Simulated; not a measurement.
**Collinear magnetic orders of AlCr2**

Wanted: the moments of AlCr2 and the energy of each order that was tried.

Program: an electronic-structure code. Level of theory: PBE; plane-wave spin-polarised DFT, collinear, default PAW files, self-consistent single point. Results are calculated unless marked as measured.

### 1. Set-up

Symmetry: I4/mmm, No. 139, tetragonal system. Conventional cell: a = 2.931 Å, b = 2.931 Å, c = 8.626 Å, α = 90.00°, β = 90.00°, γ = 90.00°. Nearest to Al lie 10 Cr at 2.61 to 2.72 Å. Cr has 4 Cr at 2.36 Å and 5 Al at 2.61 to 2.72 Å nearest. Farther neighbours are not listed.

### 2. Order 1, typed as ferro ++

A self-consistent run from these starting moments shows which magnetic state they lead to.

All moments start parallel, the simplest order.

The input, input.yaml:

```yaml
crystal:
  lattice:
    - [-1.465389668, 1.465389668, 4.3128422586]
    - [1.465389668, -1.465389668, 4.3128422586]
    - [1.465389668, 1.465389668, -4.3128422586]
  atoms:
    - { symbol: Al, position: [0.0, 0.0, 0.0] }
    - { symbol: Cr, position: [0.31549273, 0.31549273, 0.0], spin: 2.5 }
    - { symbol: Cr, position: [0.68450727, 0.68450727, 0.0], spin: 2.5 }
magnetization:
  spin_polarized: true
kpoints:
  mp_grid: { grid: [16, 16, 16] }
hamiltonian:
  xc: pbe
scf:
  occupations: { method: fermi_dirac, width: 0.1 }
  lower_state_search: "off"
checkpoint:
  write: ground.run
  compress: false
  write_wavefunctions: false
  write_every: 100000
```

On the command line:

```console
dft run input.yaml --threads 2 --pin off --max-ram 5120MiB --backend cpu --events-out ev --progress --plain --runs-dir out
```

Numbers of over 12 decimals in the logs are rounded to 6 here.

The log of the run:

```text
basis.fft_grid_basis auto: the FFT boxes are laid along the combinations [[1, 0, 1], [0, 1, 1], [0, 0, 1]] of the cell's own vectors, 2.931, 2.931 and 4.785 Å long. The dense box has 20×20×32 points. Along the cell's own vectors, as sized, it would have 32×32×32, 2.56 times as many. Of the 16 symmetry operations that the crystal satisfies within crystal.symmetry.tolerance (time reversal apart; of a slab, those that k [...]
Engine: dft, aarch64-unknown-linux-gnu
Pseudopotentials: kind: paw
Pseudopotential: Al, paw, valence charge 3, recommended cutoff 420 eV (normal), Al.paw
Pseudopotential: Cr, paw, valence charge 14, recommended cutoff 420 eV (normal), Cr.paw
Functional definition: PBE
  parameter kappa = 0.804
  parameter beta = 0.066725
  exchange = pbe_x(kappa = kappa, mu = beta*pi^2/3)
  correlation = pbe_c(beta = beta)
Crystal: 3 atoms, lattice volume = 37.045 Å³
Basis set: ecut = 420 eV, 699 PW (Γ), FFT grids on a1+a3, a2+a3, a3
Bands: 22, of which v1, the nominal top of the filled ones, is band 16 counted from 1 (15 counted from 0)
Symmetry: 16 space group operations
Space group: I4/mmm (ITA 139), of the structure as read, at distance tolerance 3.3e-5 Å
Magnetic group: BNS 139.531 (UNI 1191), of the structure as read, at distance tolerance 3.3e-5 Å
k-points: 349 of 4096
Non-local potential: Al, projectors of the file, l = 0: 2, l = 1: 2, l = 2: 1
Non-local potential: Cr, projectors of the file, l = 0: 3, l = 1: 2, l = 2: 3, l = 3: 1
PAW form: soft (Blöchl's): semilocal exchange-correlation on the pseudo side does not see the compensation charge
PAW one-centre angular grid: Al, 110 points (default); XC on 64 Gauss nodes
PAW one-centre angular grid: Cr, 590 points (default); XC on 64 Gauss nodes
Initial density: superposition of atomic densities (chi_scale 0.1, normalization cell)
Starting moments: Σ|m| = 5 μB on 2 of 3 sites
Initial wavefunctions: pseudopotential atomic-orbital guess
Functional: x = pbe(κ = 0.804, μ = 0.219515), c = pbe(β = 0.066725)
SCF iter   1: F=—  HF=-7295.063497 eV  |F-HF|=—  |Δ(HF+E_count)|=         —  Δρ=2.32e-1 (↑2.32e-1 ↓6.40e-2)  dr2=1.44e1  dr2_m=6.36e0  M=1.637 μB ∫|m|=1.785 μB  β_m=0.30  ethr=3.10e-3  ⟨swp⟩=3.9  Hψ=56424  notcnv=0
preconditioner: auto → Kerker (q_TF=auto, 2.648 Å⁻¹)  [metal: Δε(μ)=0.001 eV  Ē_g=6.179 eV  σ=0.100 eV  W_gap=0.00  n_scr=10 (ndim 8)  ℏωp=23.6 eV  f_vac=0.000  D(μ)=2.05/eV (n_scr^D=24)]
spin=Collinear: Kerker preconditioning applied to the charge; magnetization (m = ρ↑ − ρ↓) channel mixes plain (no charge-response kernel on spin).
SCF iter   2: F=—  HF=-7293.013738 eV  |F-HF|=—  |Δ(HF+E_count)|=    2.05e0  Δρ=1.29e-1 (↑1.29e-1 ↓7.13e-2)  dr2=2.35e0  dr2_m=3.13e0  M=1.544 μB ∫|m|=1.707 μB  β_m=0.30  ethr=3.10e-3  ⟨swp⟩=2.3  Hψ=35556  notcnv=0  defer=246
SCF iter   3: F=—  HF=-7292.858654 eV  |F-HF|=—  |Δ(HF+E_count)|=   1.55e-1  Δρ=7.54e-2 (↑7.16e-2 ↓7.54e-2)  dr2=3.25e-1  dr2_m=1.74e0  M=1.395 μB ∫|m|=1.565 μB  β_m=0.30  ethr=3.10e-3  ⟨swp⟩=2.8  Hψ=30320  notcnv=0  defer=76
SCF iter   4: F=—  HF=-7292.986416 eV  |F-HF|=—  |Δ(HF+E_count)|=   1.28e-1  Δρ=6.34e-2 (↑6.34e-2 ↓5.62e-2)  dr2=2.30e-2  dr2_m=1.21e0  M=1.164 μB ∫|m|=1.325 μB  β_m=0.30  ethr=1.05e-3  ⟨swp⟩=2.6  Hψ=31762  notcnv=0  defer=6
SCF iter   5: F=—  HF=-7293.106895 eV  |F-HF|=—  |Δ(HF+E_count)|=   1.20e-1  Δρ=4.95e-2 (↑4.68e-2 ↓4.95e-2)  dr2=1.79e-2  dr2_m=7.85e-1  M=1.012 μB ∫|m|=1.161 μB  β_m=0.30  ethr=7.41e-5  ⟨swp⟩=2.0  Hψ=28496  notcnv=0  defer=6
SCF iter   6: F=—  HF=-7293.179658 eV  |F-HF|=—  |Δ(HF+E_count)|=   7.28e-2  Δρ=4.07e-2 (↑4.07e-2 ↓3.82e-2)  dr2=2.54e-3  dr2_m=5.29e-1  M=0.879 μB ∫|m|=1.014 μB  β_m=0.30  ethr=5.76e-5  ⟨swp⟩=2.0  Hψ=28482  notcnv=0
SCF iter   7: F=—  HF=-7293.239044 eV  |F-HF|=—  |Δ(HF+E_count)|=   5.94e-2  Δρ=3.32e-2 (↑3.32e-2 ↓3.17e-2)  dr2=9.69e-4  dr2_m=3.57e-1  M=0.772 μB ∫|m|=0.891 μB  β_m=0.30  ethr=8.19e-6  ⟨swp⟩=2.2  Hψ=24133  notcnv=0
SCF iter   8: F=—  HF=-7293.279308 eV  |F-HF|=—  |Δ(HF+E_count)|=   4.03e-2  Δρ=2.68e-2 (↑2.65e-2 ↓2.68e-2)  dr2=6.20e-5  dr2_m=2.42e-1  M=0.681 μB ∫|m|=0.787 μB  β_m=0.30  ethr=3.13e-6  ⟨swp⟩=2.0  Hψ=26023  notcnv=0
Mixer restart at iter 8: flushing history
spin-set hold released at iteration 8 (site moments contracting): the magnetisation degrees of freedom join the quasi-Newton model from the next iteration; the mixer history was flushed
SCF iter   9: F=—  HF=-7293.306660 eV  |F-HF|=—  |Δ(HF+E_count)|=   2.74e-2  Δρ=2.22e-2 (↑2.22e-2 ↓2.21e-2)  dr2=4.11e-5  dr2_m=1.67e-1  M=0.604 μB ∫|m|=0.698 μB  β_m=0.44  ethr=2.00e-7  ⟨swp⟩=2.9  Hψ=29756  notcnv=0
SCF iter  10: F=—  HF=-7293.364793 eV  |F-HF|=—  |Δ(HF+E_count)|=   5.81e-2  Δρ=8.90e-3 (↑7.68e-3 ↓8.90e-3)  dr2=5.86e-4  dr2_m=2.33e-2  M=0.319 μB ∫|m|=0.368 μB  β_m=0.72  ethr=1.32e-7  ⟨swp⟩=3.5  Hψ=35997  notcnv=0
SCF iter  11: F=—  HF=-7293.378064 eV  |F-HF|=—  |Δ(HF+E_count)|=   1.33e-2  Δρ=2.43e-3 (↑2.43e-3 ↓1.50e-3)  dr2=5.58e-4  dr2_m=1.23e-3  M=0.119 μB ∫|m|=0.140 μB  β_m=0.86  ethr=1.32e-7  ⟨swp⟩=3.0  Hψ=35301  notcnv=0
SCF iter  12: F=—  HF=-7293.379723 eV  |F-HF|=—  |Δ(HF+E_count)|=   1.66e-3  Δρ=1.55e-3 (↑8.27e-4 ↓1.55e-3)  dr2=4.53e-4  dr2_m=4.04e-4  M=0.070 μB ∫|m|=0.081 μB  β_m=0.93  ethr=1.32e-7  ⟨swp⟩=2.5  Hψ=30242  notcnv=0
SCF iter  13: F=—  HF=-7293.380490 eV  |F-HF|=—  |Δ(HF+E_count)|=   7.67e-4  Δρ=4.41e-4 (↑2.08e-4 ↓4.41e-4)  dr2=2.51e-5  dr2_m=3.43e-5  M=-0.008 μB ∫|m|=0.011 μB  β_m=0.97  ethr=1.32e-7  ⟨swp⟩=2.8  Hψ=29565  notcnv=0
SCF iter  14: F=—  HF=-7293.380510 eV  |F-HF|=—  |Δ(HF+E_count)|=   1.96e-5  Δρ=6.01e-5 (↑6.01e-5 ↓4.62e-5)  dr2=1.10e-7  dr2_m=9.42e-7  M=-0.001 μB ∫|m|=0.002 μB  β_m=0.98  ethr=8.08e-8  ⟨swp⟩=2.7  Hψ=24957  notcnv=0
iter 15 did not close the SCF: its close was put off for a magnetic moment that had not settled (scf_convergence_deferred on its scf_iter line)
SCF iter  15: F=-7293.380511 eV  HF=-7293.380511 eV  |F-HF|=4.22e-8  |Δ(HF+E_count)|=   9.96e-7  Δρ=1.30e-5 (↑1.30e-5 ↓4.19e-6)  dr2=4.81e-8  dr2_m=2.02e-8  M=-0.000 μB ∫|m|=0.000 μB  β_m=0.97  ethr=3.23e-10  ⟨swp⟩=3.0  Hψ=33508  notcnv=0
iter 16 did not close the SCF: its close was put off for a magnetic moment that had not settled (scf_convergence_deferred on its scf_iter line)
SCF iter  16: F=-7293.380511 eV  HF=-7293.380511 eV  |F-HF|=1.51e-9  |Δ(HF+E_count)|=   1.05e-8  Δρ=2.38e-6 (↑8.73e-7 ↓2.38e-6)  dr2=2.31e-9  dr2_m=3.54e-10  M=-0.000 μB ∫|m|=0.000 μB  β_m=0.99  ethr=1.55e-10  ⟨swp⟩=1.0  Hψ=45308  notcnv=0
SCF iter  17: F=-7293.380511 eV  HF=-7293.380511 eV  |F-HF|=2.41e-10  |Δ(HF+E_count)|=  7.28e-11  Δρ=5.81e-7 (↑4.06e-7 ↓5.81e-7)  dr2=2.44e-10  dr2_m=7.01e-12  M=-0.000 μB ∫|m|=0.000 μB  ethr=7.44e-12  ⟨swp⟩=1.0  Hψ=38738  notcnv=0
WARN: the starting moments were not kept: the SCF closed with an absolute magnetisation of 4.5e-6 μB, where they sum to 5 μB in size (2 sites). That is at most 0.1 of that sum. Measured as dr2_m measures the in/out step, that magnetisation stands 5.7e-12 eV from none, at or under the dr2_threshold of 1.0e-7 eV: it is no larger than a step whose dr2_m would equal this threshold. The system may hold no moment; this SCF [...]
SCF 1 converged in 17 iterations: F = -7293.380511 eV  dr2 = 2.44e-10
  greatest PAW one-centre occupation: 1.000 electrons in one spin orbital (limit 2), on the Cr atom at site 2 (counted from 0), in its partial waves of l = 0
SCF converged after 17 iterations
Magnetization: -0.0000 μB (15.5000 up, 15.5000 down)
Absolute magnetization: 0.0000 μB (∫|ρ↑−ρ↓|, with the PAW one-centre terms)
Spin contamination: 0.0000 ħ² per cell (⟨S²⟩ above its minimum at these occupations)
Per-site moments (μB) at R_I (Å): [(5.74866758362507e-7, 1.077850), (-1.4353689858724078e-6, 0.973646), (-1.4353689857629294e-6, 0.973646)]
Free energy (F): -7293.380511 eV
Harris-Foulkes:  -7293.380511 eV  (|F-HF|=2.41e-10)
Internal energy: -7293.299324 eV  (E = F + TS)
E sigma→0 (E₀):  -7293.339917 eV
Entropy (-TS):   -0.081187 eV (-27.062 meV/atom)
Fermi energy:    15.444353 eV
--- Per-component energies (eV) ---
  E_band       = -358.672155
  E_kinetic    = 715.067650
  E_local      = -3421.257176  (includes V_loc(G=0)·N_el)
  E_nonlocal   = 169.831558
  E_hartree    = 1526.127987
  E_xc         = -321.349677
  E_vxc        = -388.319875  (∫ρ·V_xc dr)
  E_paw        = -2859.589520  (= ΣΔE_a)
  E_vpaw       = -486.252149  (= ΣTr[D̂ρ^β])
  E_aug_tail   = 0.000716  (compensation charges beyond the density's cutoff)
  E_ewald      = -3102.130862
  E_smearing   = -0.081187  (= −TS)
  E_closure    = 0.000000  (closes the sum)
  Σ components = -7293.380511   (vs F -7293.380511, Δ=0.00e0)
```

The job ended after 50 s (2 threads of Arm Neoverse N1, shared host; peak memory 0.6 GiB; 95 s of CPU time).

Reading the cycles: dr2 is the Hartree energy of the density residual (eV), the measure of convergence; HF is the Harris–Foulkes estimate of the energy, which meets the free energy F at convergence.

The site moment vanishes on all atoms.

The run ends non-magnetic by the rule used here (no moment over 0.15 μB; the largest is 0.000).

### 3. Start 2: antiferro +−

Opposed moments come next; the k mesh has the same density, so that energies compare.

input.yaml: that of step 2 with these lines changed.

```diff
@@ -8,3 +8,3 @@
     - { symbol: Cr, position: [0.31549273, 0.31549273, 0.0], spin: 2.5 }
-    - { symbol: Cr, position: [0.68450727, 0.68450727, 0.0], spin: 2.5 }
+    - { symbol: Cr, position: [0.68450727, 0.68450727, 0.0], spin: -2.5 }
 magnetization:
```

The log of the run:

```text
[...]
Crystal: 3 atoms, lattice volume = 37.045 Å³
Basis set: ecut = 420 eV, 699 PW (Γ), FFT grids on a1+a3, a2+a3, a3
Bands: 22, of which v1, the nominal top of the filled ones, is band 16 counted from 1 (15 counted from 0)
Symmetry: 8 space group operations
[...]
k-points: 349 of 4096 (time reversal used)
[...]
Starting moments: Σ|m| = 5 μB on 2 of 3 sites
Starting magnetic order: antiferromagnet; an inversion exchanges its spin sublattices: spin-degenerate at every k-point
[...]
SCF iter   1: F=—  HF=-7295.692708 eV  |F-HF|=—  |Δ(HF+E_count)|=         —  Δρ=1.42e-1 (↑1.42e-1 ↓1.42e-1)  dr2=1.32e1  dr2_m=3.65e0  M=0.000 μB ∫|m|=2.672 μB  β_m=0.30  ethr=3.10e-3  ⟨swp⟩=3.9  Hψ=58097  notcnv=0
[...]
SCF iter  23: F=-7293.380511 eV  HF=-7293.380511 eV  |F-HF|=3.49e-10  |Δ(HF+E_count)|=  5.83e-10  Δρ=6.92e-7 (↑2.27e-7 ↓6.92e-7)  dr2=3.78e-10  dr2_m=2.27e-11  M=-0.000 μB ∫|m|=0.000 μB  ethr=1.02e-11  ⟨swp⟩=1.0  Hψ=39840  notcnv=0
[...]
SCF 1 converged in 23 iterations: F = -7293.380511 eV  dr2 = 3.78e-10
[...]
SCF converged after 23 iterations
Magnetization: -0.0000 μB (15.5000 up, 15.5000 down)
Absolute magnetization: 0.0001 μB (∫|ρ↑−ρ↓|, with the PAW one-centre terms)
[...]
Per-site moments (μB) at R_I (Å): [(5.9323447473528166e-8, 1.077850), (-3.79679749424302e-5, 0.973646), (3.593901628971428e-5, 0.973646)]
Free energy (F): -7293.380511 eV
[...]
Internal energy: -7293.299324 eV  (E = F + TS)
E sigma→0 (E₀):  -7293.339917 eV
Entropy (-TS):   -0.081187 eV (-27.062 meV/atom)
Fermi energy:    15.444345 eV
[...]
```

Elapsed: 2.1 min, on 2 threads; peak memory 0.74 GiB; 4.1 min of CPU time.

The site moment vanishes on all atoms.

The run ends non-magnetic by the rule used here (no moment over 0.15 μB; the largest is 0.000).

### 4. Run 3 (antiferro q=(0,0,1/2) +−−+)

Wavevectors q are in fractions of the reciprocal vectors of the first cell as typed.

The cell is doubled to 6 atoms to hold this order.

input.yaml, the sections that differ from step 3:

```yaml
crystal:
  lattice:
    - [-1.465389668, 1.465389668, 4.3128422586]
    - [1.465389668, -1.465389668, 4.3128422586]
    - [2.930779336, 2.930779336, -8.6256845172]
  atoms:
    - { symbol: Al, position: [0.0, 0.0, 0.0] }
    - { symbol: Al, position: [0.0, 0.0, 0.5] }
    - { symbol: Cr, position: [0.31549273, 0.31549273, 0.0], spin: 2.5 }
    - { symbol: Cr, position: [0.31549273, 0.31549273, 0.5], spin: -2.5 }
    - { symbol: Cr, position: [0.68450727, 0.68450727, 0.0], spin: -2.5 }
    - { symbol: Cr, position: [0.68450727, 0.68450727, 0.5], spin: 2.5 }
kpoints:
  mp_grid: { grid: [16, 16, 8] }
# magnetization, hamiltonian, scf, checkpoint: as in step 3
```

The log of the run:

```text
[...]
Crystal: 6 atoms, lattice volume = 74.090 Å³
Basis set: ecut = 420 eV, 1421 PW (Γ), FFT grids on a1+a2+a3, a2, −a1+a2
Bands: 44, of which v1, the nominal top of the filled ones, is band 31 counted from 1 (30 counted from 0)
Symmetry: 8 space group operations
[...]
k-points: 333 of 2048
[...]
Starting moments: Σ|m| = 10 μB on 4 of 6 sites
[...]
Per-site moments (μB) at R_I (Å): [(3.137315232669292e-17, 1.077850), (-3.1373154130115084e-17, 1.077850), (3.443094478329417e-6, 0.973646), (-3.443094478329417e-6, 0.973646), (-3.443094478281671e-6, 0.973646), (3.443094478281671e-6, 0.973646)]
Free energy (F): -14586.761112 eV
[...]
Internal energy: -14586.598737 eV  (E = F + TS)
E sigma→0 (E₀):  -14586.679924 eV
Entropy (-TS):   -0.162375 eV (-27.062 meV/atom)
Fermi energy:    15.444322 eV
[...]
[key lines of the parts left out:]
SCF converged after 21 iterations
Magnetization: 0.0000 μB (31.0000 up, 31.0000 down)
```

Wall time 2.5 min (2 threads); peak memory 1.3 GiB.

The site moment vanishes on all atoms.

The run ends non-magnetic by the rule used here (no moment over 0.15 μB; the largest is 0.000).

### 5. Run 4 (antiferro q=(0,1/2,0) +−+−)

The density is converged from the given moments; the state reached depends on that start.

The cell is doubled to 6 atoms to hold this order.

This run holds the same structure in another cell (b 4.785 → 9.570 Å, c 9.570 → 4.785 Å).

input.yaml, the sections that differ from step 4:

```yaml
crystal:
  lattice:
    - [-1.465389668, 1.465389668, 4.3128422586]
    - [2.930779336, -2.930779336, 8.6256845172]
    - [1.465389668, 1.465389668, -4.3128422586]
  atoms:
    - { symbol: Al, position: [0.0, 0.0, 0.0] }
    - { symbol: Al, position: [0.0, 0.5, 0.0] }
    - { symbol: Cr, position: [0.31549273, 0.157746365, 0.0], spin: 2.5 }
    - { symbol: Cr, position: [0.31549273, 0.657746365, 0.0], spin: -2.5 }
    - { symbol: Cr, position: [0.68450727, 0.342253635, 0.0], spin: 2.5 }
    - { symbol: Cr, position: [0.68450727, 0.842253635, 0.0], spin: -2.5 }
kpoints:
  mp_grid: { grid: [16, 8, 16] }
# magnetization, hamiltonian, scf, checkpoint: as in step 4
```

The log of the run:

```text
[...]
Crystal: 6 atoms, lattice volume = 74.090 Å³
Basis set: ecut = 420 eV, 1423 PW (Γ), FFT grids on a1+a3, a2+2a3, a3
Bands: 44, of which v1, the nominal top of the filled ones, is band 31 counted from 1 (30 counted from 0)
Symmetry: 4 space group operations
[...]
k-points: 554 of 2048
[...]
Starting moments: Σ|m| = 10 μB on 4 of 6 sites
[...]
Per-site moments (μB) at R_I (Å): [(-1.834948250386752e-17, 1.077850), (1.834942210581717e-17, 1.077850), (5.14115589284489e-7, 0.973646), (-5.141155892844892e-7, 0.973646), (5.141155893910541e-7, 0.973646), (-5.14115589391054e-7, 0.973646)]
Free energy (F): -14586.761022 eV
[...]
Internal energy: -14586.598647 eV  (E = F + TS)
E sigma→0 (E₀):  -14586.679835 eV
Entropy (-TS):   -0.162375 eV (-27.062 meV/atom)
Fermi energy:    15.444347 eV
[...]
[key lines of the parts left out:]
SCF converged after 20 iterations
Magnetization: 0.0000 μB (31.0000 up, 31.0000 down)
```

The job ended after 3.7 min (2 threads; peak memory 1.9 GiB).

The run ends non-magnetic by the rule used here (no moment over 0.15 μB; the largest is 0.000).

### 6. Outcome

```json
{
  "lowest state found": "non-magnetic",
  "starts that kept a moment": "0 of 4"
}
```

What this shows: None of the 4 starts keeps a moment, so these runs find no magnetism at this level; orders in larger cells may still exist. The runs' energies spread over 0.015 meV an atom.

**Limits.** Only free energies at a smearing of 0.1 eV are compared; with states at the Fermi level the differences shift at zero width. Only 1 distinct end states were reached, which is no proof of the ground state: further patterns and wavevectors are not in the ranking. The cell is a computed entry of a database, at its computed volume; whether it is the phase that this substance takes at low temperature was not checked, so the results belong to this structure alone. The program's own search for lower states was off in the run that this rests on.

[Logs and program files are shortened in this print: banners, set-up blocks, solver, clock and traceback lines can be left out without a mark of their own.]

[Logs are printed without paths, hosts, clocks, repeated set-up lines and the standing remarks that a program may print on its own settings, such as how far it seeks lower states.]

[Hosts, paths, dates, database ids (printed as entryN), source tags and the programs' standing remarks are cut or masked in the printed files.]

[Where a cell is said to come from a database of computed structures, the database is the Materials Project.]
